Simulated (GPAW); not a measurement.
## A GW run on GaS (P6_3/mmc) in GPAW, with inputs changed

What do changed inputs do to GW on GaS (P6_3/mmc)?

Calculated with GPAW 26.7.0; LDA and many-body steps on it, plane waves.

Most raw output is cut from this account.

**1. The starting structure**

It takes space group P6_3/mmc (No. 194, hexagonal). Conventional cell: a = 3.585 Å, b = 3.585 Å, c = 15.500 Å, α = 90.00°, β = 90.00°, γ = 120.00°. Nearest to Ga lie 3 S at 2.34 Å and 1 Ga at 2.48 Å. Nearest to S lie 3 Ga at 2.34 Å. Farther neighbours and most contacts between anions are not listed.

As a file:

```cif
data_structure
_symmetry_space_group_name_H-M 'P6_3/mmc'
_symmetry_Int_Tables_number 194
_cell_length_a 3.5850
_cell_length_b 3.5850
_cell_length_c 15.5000
_cell_angle_alpha 90.000
_cell_angle_beta 90.000
_cell_angle_gamma 120.000
_cell_volume 172.52
loop_
_atom_site_label
_atom_site_type_symbol
_atom_site_symmetry_multiplicity
_atom_site_Wyckoff_symbol
_atom_site_fract_x
_atom_site_fract_y
_atom_site_fract_z
_atom_site_occupancy
Ga1 Ga 4 f 0.33333 0.66667 0.17000 1
S1 S 4 f 0.33333 0.66667 0.60000 1
```

The cell and positions come from the Crystallography Open Database and are kept as given unless a step says otherwise.

**2. Base**

This step: GPAW 26.7.0; G0W0 on LDA, plane waves, PAW.

G0W0 replaces the xc potential by the self-energy, built once from these orbitals. Only a window of levels is corrected, while the sums run over the empty bands that the input names.

run.py reads:

```python
import json
import numpy as np
from gpaw.mpi import world
from gpaw.response.g0w0 import G0W0

gw = G0W0('full.gpw',
    filename='gw',
    kpts=[0],
    bands=(16, 20),
    ecut=50,
    nbands=138,
    integrate_gamma='WS',
    ppa=True)
gw.calculate()
res = {mode: {k: v for k, v in r.items() if k != 'sigma_eskwn'}
       for mode, r in gw.all_results.items()}

if world.rank == 0:
    with open('result.json', 'w') as f:
        json.dump(res, f, default=lambda x: x.tolist())
```

On the command line:

```console
$ mpirun -n 4 gpaw python run.py
```

Elapsed: 9.2 s, on 4 MPI ranks of Arm Neoverse V2, shared host; peak memory 1.2 GiB; 36 s of CPU time.

Numbers from this step:

- G0W0 gap on the points computed: 2.731 eV
- least direct G0W0 gap on the computed points: 2.731 eV
- Z at the valence top: 0.7866
- Z at the conduction bottom: 0.8010
- starting gap on the mesh: 1.426 eV
- k of the valence top: 0, 0, 0
- k of the conduction bottom: 0, 0, 0

The gap on the mesh goes from 1.43 eV to 2.73 eV, a correction of +1.30 eV.

**3. Low response cutoff**

Edit run.py of step 2 so:

```diff
@@ -9,3 +9,3 @@
     bands=(16, 20),
-    ecut=50,
+    ecut=20,
     nbands=138,
```

On the command line:

```console
$ mpirun -n 4 gpaw python run.py
```

Elapsed: 8.2 s, on 4 MPI ranks; peak memory 1.4 GiB; 32 s of CPU time.

This step gave:

| Item | Value |
| --- | --- |
| G0W0 gap on the points computed | 2.555 eV |
| least direct G0W0 gap on the computed points | 2.555 eV |
| Z at the valence top | 0.8031 |
| Z at the conduction bottom | 0.8122 |
| starting gap on the mesh | 1.426 eV |
| k of the valence top | 0, 0, 0 |
| k of the conduction bottom | 0, 0, 0 |

**4. Wider window of levels**

Edit run.py of step 3 so:

```diff
@@ -8,4 +8,4 @@
     kpts=[0],
-    bands=(16, 20),
-    ecut=20,
+    bands=(12, 22),
+    ecut=50,
     nbands=138,
```

On the command line:

```console
$ mpirun -n 4 gpaw python run.py
```

Wall time 11 s (4 MPI ranks); peak memory 1.4 GiB; 44 s of CPU time.

Numbers from this step:

```yaml
g0w0_gap_on_the_points_computed: 2.731 eV
least_direct_g0w0_gap_on_the_computed_points: 2.731 eV
starting_gap_on_the_mesh: 1.426 eV
k_of_the_valence_top: 0, 0, 0
k_of_the_conduction_bottom: 0, 0, 0
```

Against G0W0 in GPAW (3×3×1 mesh, 138 bands, screening to 50 eV, Godby-Needs plasmon pole), the gap moves by +0.000 eV.

**5. Treatment of q = 0**

Edit run.py of step 4 so:

```diff
@@ -8,6 +8,6 @@
     kpts=[0],
-    bands=(12, 22),
+    bands=(16, 20),
     ecut=50,
     nbands=138,
-    integrate_gamma='WS',
+    integrate_gamma='reciprocal',
     ppa=True)
```

On the command line:

```console
$ mpirun -n 4 gpaw python run.py
```

Run time: 9.2 s. Hardware: 4 MPI ranks; peak memory 1.2 GiB; 36 s of CPU time.

Numbers from this step:

- G0W0 gap on the points computed: 2.774 eV
- least direct G0W0 gap on the computed points: 2.774 eV
- starting gap on the mesh: 1.426 eV
- k of the valence top: 0, 0, 0
- k of the conduction bottom: 0, 0, 0

Against G0W0 in GPAW (3×3×1 mesh, 138 bands, screening to 50 eV, Godby-Needs plasmon pole), the gap moves by +0.043 eV.

**6. Fit frequency of the plasmon pole**

Edit run.py of step 5 so:

```diff
@@ -11,4 +11,5 @@
     nbands=138,
-    integrate_gamma='reciprocal',
-    ppa=True)
+    integrate_gamma='WS',
+    ppa=True,
+    E0=15.0)
 gw.calculate()
```

On the command line:

```console
$ mpirun -n 4 gpaw python run.py
```

The job ended after 9.2 s (4 MPI ranks; peak memory 1.2 GiB; 36 s of CPU time).

This step gave:

```yaml
g0w0_gap_on_the_points_computed: 2.727 eV
least_direct_g0w0_gap_on_the_computed_points: 2.727 eV
starting_gap_on_the_mesh: 1.426 eV
k_of_the_valence_top: 0, 0, 0
k_of_the_conduction_bottom: 0, 0, 0
```

Against G0W0 in GPAW (3×3×1 mesh, 138 bands, screening to 50 eV, Godby-Needs plasmon pole), the gap moves by −0.005 eV.

**7. Correction for sheets without truncation**

Edit run.py of step 6 so:

```diff
@@ -11,5 +11,5 @@
     nbands=138,
-    integrate_gamma='WS',
+    integrate_gamma='sphere',
     ppa=True,
-    E0=15.0)
+    q0_correction=True)
 gw.calculate()
```

On the command line:

```console
$ mpirun -n 4 gpaw python run.py
```

It took 12 s on 4 MPI ranks; peak memory 0.59 GiB.

The run stopped with an error after 12 s.

The fault put into this input: correction for sheets without truncation.

**8. Response cutoff of 2 eV**

Edit run.py of step 7 so:

```diff
@@ -9,7 +9,6 @@
     bands=(16, 20),
-    ecut=50,
-    nbands=138,
-    integrate_gamma='sphere',
-    ppa=True,
-    q0_correction=True)
+    ecut=2,
+    nbands=38,
+    integrate_gamma='WS',
+    ppa=True)
 gw.calculate()
```

On the command line:

```console
$ mpirun -n 4 gpaw python run.py
```

It took 13 s on 4 MPI ranks; peak memory 0.89 GiB.

The run stopped with an error after 13 s.

The program's words: ValueError: zero-size array to reduction operation maximum which has no identity

The fault put into this input: response cutoff of 2 eV.

**9. Side by side**

Times are wall times on 4 MPI ranks of Arm Neoverse V2, shared host, good to a factor of about two.

```csv
run,mesh,bands,screening cutoff (eV),DFT gap (eV),gap on the mesh (eV),direct (eV),time
base,3×3×1,138,50,1.426,2.731,2.731,9.2 s
low response cutoff,3×3×1,138,20,1.426,2.555,2.555,8.2 s
wider window of levels,3×3×1,138,50,1.426,2.731,2.731,11 s
treatment of q = 0,3×3×1,138,50,1.426,2.774,2.774,9.2 s
fit frequency of the plasmon pole,3×3×1,138,50,1.426,2.727,2.727,9.2 s
```

**10. What came out**

```
base                              : 2.731 eV
low response cutoff               : 2.555 eV
wider window of levels            : 2.731 eV
treatment of q = 0                : 2.774 eV
fit frequency of the plasmon pole : 2.727 eV
known limits                      : not at the basis limit; no spin-orbit coupling; coarse k mesh
```

**Reading.** Low response cutoff: −0.176 eV against base (keys changed: ecut_chi). Wider window of levels: no change against base (keys changed: bands). Treatment of q = 0: +0.043 eV against base (keys changed: integrate_gamma). Fit frequency of the plasmon pole: −0.005 eV against base (keys changed: E0). Bands and cutoff are finite, so the gap is not at the basis limit. The miss can reach some tenths of an eV and take either sign; the mesh is an error of its own. These stock PAW sets were not made for GW; the filled d or f shell of Ga lies in the frozen core, which bears on start and correction. In the G0W0 runs levels were corrected at 1 k point alone, so a gap called «on the mesh» is the least over those, and an edge elsewhere would be missed. The 3×3×1 mesh is coarse for this cell, which bears on the long-range parts of exchange and screening. The many-body steps are scalar-relativistic: spin-orbit coupling is not in them.

[Paths, hosts, dates, memory and timing lines, banners, echoed tables and standing remarks are left out of the program output.]

[Logs are printed without paths, hosts, clocks, repeated set-up lines and the standing remarks that a program may print on its own settings, such as how far it seeks lower states.]

[Runs of the session that timed out or met a known fault of the program may be left out.]

[Hosts, paths, dates, database ids (printed as entryN), source tags and the programs' standing remarks are cut or masked in the printed files.]
